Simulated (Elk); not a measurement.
# YbAs: which magnetic order is lowest

Does YbAs prefer parallel or opposed moments, or none?

Method: PBE; all-electron APW+lo, Dirac cores, scalar-relativistic bands, in Elk 11.2.3 (patched build).

**1. Starting point**

It takes space group Fm-3m (No. 225, cubic). The conventional cell has a = 5.698 Å, b = 5.698 Å, c = 5.698 Å, α = 90.00°, β = 90.00°, γ = 90.00°. Yb has 6 As at 2.85 Å nearest. As has 6 Yb at 2.85 Å nearest. Farther neighbours are not listed.

**2. Order 1, typed as ferro +**

Parallel moments need no larger cell; this start tests for a ferromagnetic state only.

Moments are seeded by fields in the spheres (the last three columns under atoms), set against the wanted direction and reduced each loop.

File elk.in:

```
tasks
  0
  33
  73

xctype
  20

reducebf
  0.6

epsengy
  1e-05

maxscl
  100

rgkmax
  7.0

nempty
  12

swidth
  0.003

lmaxi
  3

spinpol
  .true.

sppath
  './'

avec
  0.00000000000 5.38382972906 5.38382972906
  5.38382972906 0.00000000000 5.38382972906
  5.38382972906 5.38382972906 0.00000000000

atoms
  2
  'Yb.in'
  1
  0.0000000000 0.0000000000 0.0000000000   0.000000 0.000000 -0.100000
  'As.in'
  1
  0.5000000000 0.5000000000 0.5000000000   0.000000 0.000000 0.000000

ngridk
  8 8 8

plot3d
  0 0 0
  1 0 0
  0 1 0
  0 0 1
  21 21 21
```

Run with:

```sh
> OMP_NUM_THREADS=2 elk
```

Numbers of over 12 decimals in the logs are rounded to 6 here.

Output:

```text
Info(gndstate): no moment of its own; a second start begins; STATE.OUT holds the state before
Info(gndstate): the second start gave no lower state; one of another order, or behind a
 stronger field, isn't excluded
Warning(gndstate): core states of species 2 leak from the muffin-tin :   0.1445221707E-03

--- INFO.OUT ---
┌─────────────────────────┐
│ Elk code version 11.2.3 │
└─────────────────────────┘

All units are atomic (Hartree, Bohr, etc.)

┌─────────────────────────────────────────────────┐
│ Ground-state run starting from atomic densities │
└─────────────────────────────────────────────────┘

Lattice vectors :
   0.000000000       5.383829729       5.383829729
   5.383829729       0.000000000       5.383829729
   5.383829729       5.383829729       0.000000000

Reciprocal lattice vectors :
 -0.5835237761      0.5835237761      0.5835237761
  0.5835237761     -0.5835237761      0.5835237761
  0.5835237761      0.5835237761     -0.5835237761

Unit cell volume      :    312.1073128
Brillouin zone volume :   0.7947593768

Muffin-tin inner radius fraction :   0.1000000000E-01

Nuclei treated as point charges

Species : 1 (Yb)
 parameters loaded from : Yb.in
 name : ytterbium
 nuclear charge    :   -70.00000000
 electronic charge :    70.00000000
 atomic mass :    315432.6237
 muffin-tin radius :    2.800000000
 number of radial points in muffin-tin :   1393
 inner part over the whole radius :   0.9982505074E-02
 number on inner part of muffin-tin    :    999
 approximate nuclear radius :   0.9904787079E-04
 number of mesh points to nuclear radius :    516
 atomic positions (lattice), magnetic fields (Cartesian) :
  1 :   0.00000000  0.00000000  0.00000000    0.00000000  0.00000000 -0.10000000

Species : 2 (As)
 parameters loaded from : As.in
 name : arsenic
 nuclear charge    :   -33.00000000
 electronic charge :    33.00000000
 atomic mass :    136573.7220
 muffin-tin radius :    2.400000000
 number of radial points in muffin-tin :    993
 inner part over the whole radius :   0.9862024899E-02
 number on inner part of muffin-tin    :    702
 approximate nuclear radius :   0.7712558785E-04
 number of mesh points to nuclear radius :    341
 atomic positions (lattice), magnetic fields (Cartesian) :
  1 :   0.50000000  0.50000000  0.50000000    0.00000000  0.00000000  0.00000000

Total number of atoms per unit cell :    2
Total muffin-tin volume :    149.8581584
 ratio of muffin-tin to unit cell volume :   0.4801494621

Spin treatment :
 spin-polarised
 global magnetic field (Cartesian) :    0.000000000       0.000000000       0.000000000
 collinear magnetisation in z-direction

Number of Bravais lattice symmetries :   48
Number of crystal symmetries         :   48
Crystal has inversion symmetry
Real symmetric eigensolver will be used

k-point grid :      8     8     8
k-point offset :    0.000000000       0.000000000       0.000000000
k-point set is reduced with full crystal symmetry group
Total number of k-points :       29

Muffin-tin radius times maximum |G+k| :    7.000000000
 using average radius
Maximum |G+k| for APW functions       :    2.692307692
Maximum (1/2)|G+k|²                   :    3.624260355
Maximum |G| for potential and density :    12.00000000
Constant for pseudocharge density :    8
 order of it for each species :   15  15
 order of it for pair densities of each species (exact exchange by exxq0 0: 15) :   11   8
Radial integration step length :    1

G-vector grid sizes :     30    30    30
Number of G-vectors :     9185

Maximum angular momentum used for
 APW functions            :    8
 outer part of muffin-tin :    6
 inner part of muffin-tin :    3

Total nuclear charge    :   -103.0000000
Total core charge       :    64.00000000
Total valence charge    :    39.00000000
Total excess charge     :    0.000000000
Total electronic charge :    103.0000000

Effective Wigner radius, rₛ :   0.8976892756

Number of empty states         :     24
Total number of valence states :     88
Total number of core states    :     64

Third-order local-orbitals added for an l without core states : T
Total number of local-orbitals :     54

Exchange-correlation functional :     20     0     0
 Perdew-Burke-Ernzerhof, Phys. Rev. Lett. 77, 3865 (1996)
 gradient requirement :    1
 generalised gradient approximation (GGA)

Smearing type :    3
 Fermi-Dirac
Smearing width :   0.3000000000E-02
Effective electronic temperature (K) :    947.3250744

Mixing type :    3
 Broyden mixing, J. Phys. A: Math. Gen. 17, L317 (1984)

Kohn-Sham potential initialised from atomic data

┌──────────────────────────────┐
│ Self-consistent loop started │
└──────────────────────────────┘

┌─────────────────┐
│ Loop number : 1 │
└─────────────────┘

Energies :
 Fermi                       :     0.329362
 sum of occupied eigenvalues :     -9913.3891594525
 electron kinetic            :      17797.638557028
 core electron kinetic       :      17325.511962426
 Coulomb                     :     -33749.385465760
 Coulomb potential           :     -27590.894641132
 nuclear-nuclear             :     -1508.8378773919
 electron-nuclear            :     -36920.915126275
 Hartree                     :      4680.3675379069
 Madelung                    :     -19953.938145194
 xc potential                :     -119.49178494493
 xc effective B-field        :    -0.655144
 external B-field            :      0.000000
 exchange                    :     -363.02747155113
 correlation                 :     -5.673195
 electron entropic           :    -0.27772180518115E-02
 total energy                :     -16320.450352076
 (external B-field energy excluded from total)

Density of states at Fermi energy :    87.45839279
 (states/Hartree/unit cell)

Estimated indirect band gap :   0.4027648347E-03
 from k-point 26 to k-point 27
Estimated direct band gap   :   0.1823810217E-02
 at k-point 5

Charges :
 core                        :    64.00000000
 valence                     :    39.00000000
 interstitial                :    5.464221240
 muffin-tins (core leakage)
  species : 1 (Yb)
   atom 1                    :    64.62071823     (  0.9354924089E-06)
  species : 2 (As)
   atom 1                    :    32.91506053     (  0.1446862926E-03)
 total in muffin-tins        :    97.53577876
 total calculated charge     :    102.9996858
 total charge                :    103.0000000
 error                       :   0.3141720058E-03

Moments :
 interstitial                :   0.1027179369
 muffin-tins
  species : 1 (Yb)
   atom 1                    :    6.861565328
  species : 2 (As)
   atom 1                    :   0.1753293153E-01
 total in muffin-tins        :    6.879098260
 total moment                :    6.981816197

┌─────────────────┐
│ Loop number : 2 │
└─────────────────┘

Energies :
 Fermi                       :     0.301709
 sum of occupied eigenvalues :     -9916.6129860983
 electron kinetic            :      17834.260520313
 core electron kinetic       :      17320.417893789
 Coulomb                     :     -33797.578901944
 Coulomb potential           :     -27535.959041526
 nuclear-nuclear             :     -1508.8378773919
 electron-nuclear            :     -37071.897716341
 Hartree                     :      4783.1566917890
 Madelung                    :     -20029.599381181
 xc potential                :     -214.44145244793
 xc effective B-field        :    -0.357484
 external B-field            :      0.000000
 exchange                    :     -365.60273072894
 correlation                 :     -5.706618
 electron entropic           :    -0.92792289333431E-02
 total energy                :     -16334.637009328
 (external B-field energy excluded from total)

Density of states at Fermi energy :    328.8602364
 (states/Hartree/unit cell)

Estimated indirect band gap :   0.1000246317E-03
 from k-point 20 to k-point 19
Estimated direct band gap   :   0.4136144091E-03
 at k-point 19

Charges :
 core                        :    64.00000000
 valence                     :    39.00000000
 interstitial                :    4.814137336
 muffin-tins (core leakage)
  species : 1 (Yb)
   atom 1                    :    65.57656636     (  0.8676828429E-06)
  species : 2 (As)
   atom 1                    :    32.60929631     (  0.1450248624E-03)
 total in muffin-tins        :    98.18586266
 total calculated charge     :    102.9997437
 total charge                :    103.0000000
 error                       :   0.2562914136E-03

Moments :
 interstitial                :   0.3160570335E-01
 muffin-tins
  species : 1 (Yb)
   atom 1                    :    5.055754212
  species : 2 (As)
   atom 1                    :  -0.1230484556E-01
 total in muffin-tins        :    5.043449367
 total moment                :    5.075055070

RMS change in Kohn-Sham potential (target) :    4.812716750     (  0.1000000000E-05)
Absolute change in total energy (target)   :    14.18665725     (  0.1000000000E-04)

[... loops 3 to 57 left out ...]

┌──────────────────┐
│ Loop number : 58 │
└──────────────────┘

Energies :
 Fermi                       :     0.212387
 sum of occupied eigenvalues :     -9912.5518602001
 electron kinetic            :      17950.867437052
 core electron kinetic       :      17324.465481927
 Coulomb                     :     -33909.415710995
 Coulomb potential           :     -27368.868040535
 nuclear-nuclear             :     -1508.8378773919
 electron-nuclear            :     -37461.831510513
 Hartree                     :      5061.2536769103
 Madelung                    :     -20224.981690727
 xc potential                :     -494.55125671746
 xc effective B-field        :    -0.36155289115651E-12
 external B-field            :      0.000000
 exchange                    :     -372.76224780419
 correlation                 :     -5.789494
 electron entropic           :    -0.32909718897506E-02
 total energy                :     -16337.103306242
 (external B-field energy excluded from total)

Density of states at Fermi energy :    88.15448272
 (states/Hartree/unit cell)

Estimated indirect band gap :   0.3539152729E-02
 from k-point 22 to k-point 3
Estimated direct band gap   :   0.1168090625E-01
 at k-point 14

Charges :
 core                        :    64.00000000
 valence                     :    39.00000000
 interstitial                :    2.964154045
 muffin-tins (core leakage)
  species : 1 (Yb)
   atom 1                    :    68.41040365     (  0.7365021588E-06)
  species : 2 (As)
   atom 1                    :    31.62544230     (  0.1445221678E-03)
 total in muffin-tins        :    100.0358460
 total calculated charge     :    102.9999799
 total charge                :    103.0000000
 error                       :   0.2005210017E-04

Moments :
 interstitial                :  -0.3616800345E-06
 muffin-tins
  species : 1 (Yb)
   atom 1                    :  -0.4319231492E-05
  species : 2 (As)
   atom 1                    :   0.1472908720E-05
 total in muffin-tins        :  -0.2846322772E-05
 total moment                :  -0.3208002807E-05

RMS change in Kohn-Sham potential (target) :   0.1053743414E-06 (  0.1000000000E-05)
Absolute change in total energy (target)   :   0.2242717528E-05 (  0.1000000000E-04)

Convergence targets achieved

┌──────────────────┐
│ Loop number : 59 │
└──────────────────┘

Energies :
 Fermi                       :     0.212387
 sum of occupied eigenvalues :     -9912.5518600734
 electron kinetic            :      17950.867436249
 core electron kinetic       :      17324.465481883
 Coulomb                     :     -33909.415710233
 Coulomb potential           :     -27368.868041707
 nuclear-nuclear             :     -1508.8378773919
 electron-nuclear            :     -37461.831507825
 Hartree                     :      5061.2536749836
 Madelung                    :     -20224.981689380
 xc potential                :     -494.55125461533
 xc effective B-field        :    -0.35966686698318E-12
 external B-field            :      0.000000
 exchange                    :     -372.76224775391
 correlation                 :     -5.789494
 electron entropic           :    -0.32909720836499E-02
 total energy                :     -16337.103306233
 (external B-field energy excluded from total)

Density of states at Fermi energy :    88.15448750
 (states/Hartree/unit cell)

Estimated indirect band gap :   0.3539152273E-02
 from k-point 22 to k-point 3
Estimated direct band gap   :   0.1168090609E-01
 at k-point 14

Charges :
 core                        :    64.00000000
 valence                     :    39.00000000
 interstitial                :    2.964154054
 muffin-tins (core leakage)
  species : 1 (Yb)
   atom 1                    :    68.41040363     (  0.7365022441E-06)
  species : 2 (As)
   atom 1                    :    31.62544232     (  0.1445221707E-03)
 total in muffin-tins        :    100.0358459
 total calculated charge     :    102.9999799
 total charge                :    103.0000000
 error                       :   0.2005210551E-04

Moments :
 interstitial                :  -0.3599878315E-06
 muffin-tins
  species : 1 (Yb)
   atom 1                    :  -0.4314463649E-05
  species : 2 (As)
   atom 1                    :   0.1463569312E-05
 total in muffin-tins        :  -0.2850894337E-05
 total moment                :  -0.3210882168E-05

┌──────────────────────────────┐
│ Self-consistent loop stopped │
└──────────────────────────────┘

Warning : core states of species 2 leak from the muffin-tin :   0.1445221707E-03

Wrote STATE.OUT
```

Run time: 4.5 min. Hardware: 2 threads of Arm Neoverse V2, shared host; peak memory 0.25 GiB.

The moments died away, and this build then starts once more from a stronger push, within the same count of loops. That gave no lower state.

Numbers from this step:

* final state: non-magnetic

After 59 cycles the seed has died away: no moment is left.

**3. Run 2 (antiferro q=(0,0,1/2) +-)**

An opposed order shows whether the pairs that it reverses prefer unlike signs.

This order needs a doubled cell of 4 atoms. Its mesh is chosen so that both cells sample the same points.

File elk.in:

```
tasks
  0

xctype
  20

reducebf
  0.6

epsengy
  1e-05

maxscl
  100

rgkmax
  7.0

nempty
  12

swidth
  0.003

lmaxi
  3

spinpol
  .true.

sppath
  './'

avec
  0.00000000000 5.38382972906 5.38382972906
  5.38382972906 0.00000000000 5.38382972906
  10.76765945812 10.76765945812 0.00000000000

atoms
  2
  'Yb.in'
  2
  0.0000000000 0.0000000000 0.0000000000   0.000000 0.000000 -0.100000
  0.0000000000 0.0000000000 0.5000000000   0.000000 0.000000 0.100000
  'As.in'
  2
  0.5000000000 0.5000000000 0.2500000000   0.000000 0.000000 0.000000
  0.5000000000 0.5000000000 0.7500000000   0.000000 0.000000 0.000000

ngridk
  8 8 4
```

Run with:

```sh
> OMP_NUM_THREADS=2 elk
```

Output:

```text
┌─────────────────────────┐
│ Elk code version 11.2.3 │
└─────────────────────────┘

All units are atomic (Hartree, Bohr, etc.)

┌─────────────────────────────────────────────────┐
│ Ground-state run starting from atomic densities │
└─────────────────────────────────────────────────┘

Lattice vectors :
   0.000000000       5.383829729       5.383829729
   5.383829729       0.000000000       5.383829729
   10.76765946       10.76765946       0.000000000

Species : 1 (Yb)
 muffin-tin radius :    2.800000000
 atomic positions (lattice), magnetic fields (Cartesian) :
  1 :   0.00000000  0.00000000  0.00000000    0.00000000  0.00000000 -0.10000000
  2 :   0.00000000  0.00000000  0.50000000    0.00000000  0.00000000  0.10000000

Species : 2 (As)
 muffin-tin radius :    2.400000000
 atomic positions (lattice), magnetic fields (Cartesian) :
  1 :   0.50000000  0.50000000  0.25000000    0.00000000  0.00000000  0.00000000
  2 :   0.50000000  0.50000000 -0.25000000    0.00000000  0.00000000  0.00000000

Total number of atoms per unit cell :    4
Total muffin-tin volume :    299.7163167
 ratio of muffin-tin to unit cell volume :   0.4801494621

Spin treatment :
 spin-polarised
 global magnetic field (Cartesian) :    0.000000000       0.000000000       0.000000000
 collinear magnetisation in z-direction

Number of Bravais lattice symmetries :   12
Number of crystal symmetries         :   24
Crystal has inversion symmetry
Real symmetric eigensolver will be used

k-point grid :      8     8     4
k-point offset :    0.000000000       0.000000000       0.000000000
k-point set is reduced with full crystal symmetry group
Total number of k-points :       35

Muffin-tin radius times maximum |G+k| :    7.000000000
 using average radius
Maximum |G+k| for APW functions       :    2.692307692
Maximum (1/2)|G+k|²                   :    3.624260355
Maximum |G| for potential and density :    12.00000000
Constant for pseudocharge density :    8
 order of it for each species :   15  15
 order of it for pair densities of each species (exact exchange by exxq0 0: 15) :   11   8
Radial integration step length :    1

G-vector grid sizes :     30    30    60
Number of G-vectors :    18323

Maximum angular momentum used for
 APW functions            :    8
 outer part of muffin-tin :    6

Number of empty states         :     48
Total number of valence states :    176
Total number of core states    :    128

Third-order local-orbitals added for an l without core states : T
Total number of local-orbitals :    108

Exchange-correlation functional :     20     0     0
 Perdew-Burke-Ernzerhof, Phys. Rev. Lett. 77, 3865 (1996)
 gradient requirement :    1
 generalised gradient approximation (GGA)

Smearing type :    3
 Fermi-Dirac
Smearing width :   0.3000000000E-02
Effective electronic temperature (K) :    947.3250744

Mixing type :    3
 Broyden mixing, J. Phys. A: Math. Gen. 17, L317 (1984)

Kohn-Sham potential initialised from atomic data

┌──────────────────────────────┐
│ Self-consistent loop started │
└──────────────────────────────┘

[... earlier loops left out ...]

┌──────────────────┐
│ Loop number : 25 │
└──────────────────┘

[key lines of the parts left out:]
total energy                :     -32674.210664567
```

Run time: 10 min. Hardware: 2 threads; peak memory 0.4 GiB.

The run was cut off at its time limit.

It was cut off while still iterating. More time helps where the residual falls; where it has stalled, the mixing must change.

After 24 loops the RMS change of the potential stands at 2e-05 Ha, and it does not fall steadily.

**4. Start 3: antiferro q=(0,1/2,1/2) +-**

Reversing part of the moments tests the sign of the couplings between them.

The cell is doubled to 4 atoms to hold this order. Its mesh is chosen so that both cells sample the same points.

File elk.in:

```
tasks
  0

xctype
  20

reducebf
  0.6

epsengy
  1e-05

maxscl
  100

rgkmax
  7.0

nempty
  12

swidth
  0.003

lmaxi
  3

spinpol
  .true.

sppath
  './'

avec
  0.00000000000 5.38382972906 5.38382972906
  10.76765945812 0.00000000000 10.76765945812
  10.76765945812 5.38382972906 5.38382972906

atoms
  2
  'Yb.in'
  2
  0.0000000000 0.0000000000 0.0000000000   0.000000 0.000000 -0.100000
  0.0000000000 0.5000000000 0.0000000000   0.000000 0.000000 0.100000
  'As.in'
  2
  0.5000000000 0.0000000000 0.5000000000   0.000000 0.000000 0.000000
  0.5000000000 0.5000000000 0.5000000000   0.000000 0.000000 0.000000

ngridk
  8 4 8
```

Run with:

```sh
> OMP_NUM_THREADS=2 elk
```

Output:

```text
┌─────────────────────────┐
│ Elk code version 11.2.3 │
└─────────────────────────┘

All units are atomic (Hartree, Bohr, etc.)

┌─────────────────────────────────────────────────┐
│ Ground-state run starting from atomic densities │
└─────────────────────────────────────────────────┘

Lattice vectors :
   0.000000000       5.383829729       5.383829729
   10.76765946       0.000000000       10.76765946
   10.76765946       5.383829729       5.383829729

Species : 1 (Yb)
 muffin-tin radius :    2.800000000
[...]
Exchange-correlation functional :     20     0     0
 Perdew-Burke-Ernzerhof, Phys. Rev. Lett. 77, 3865 (1996)
 gradient requirement :    1
 generalised gradient approximation (GGA)

Smearing type :    3
 Fermi-Dirac
Smearing width :   0.3000000000E-02
Effective electronic temperature (K) :    947.3250744

Mixing type :    3
 Broyden mixing, J. Phys. A: Math. Gen. 17, L317 (1984)

Kohn-Sham potential initialised from atomic data

┌──────────────────────────────┐
│ Self-consistent loop started │
└──────────────────────────────┘

[... earlier loops left out ...]

┌──────────────────┐
│ Loop number : 26 │
└──────────────────┘

[key lines of the parts left out:]
total energy                :     -32674.203209700
```

It took 12 min on 2 threads; peak memory 0.41 GiB.

The run was cut off at its time limit.

It was cut off while still iterating. More time helps where the residual falls; where it has stalled, the mixing must change.

After 25 loops the RMS change of the potential stands at 3e-04 Ha, and it does not fall steadily.

(Part 1 of 2 ends here.)

[Logs and program files are shortened in this print: banners, set-up blocks, solver, clock and traceback lines can be left out without a mark of their own.]

[Logs are printed without paths, hosts, clocks, repeated set-up lines and the standing remarks that a program may print on its own settings, such as how far it seeks lower states.]

[Hosts, paths, dates, database ids (printed as entryN), source tags and the programs' standing remarks are cut or masked in the printed files.]

[Where a cell is said to come from a database of computed structures, the database is the Materials Project.]
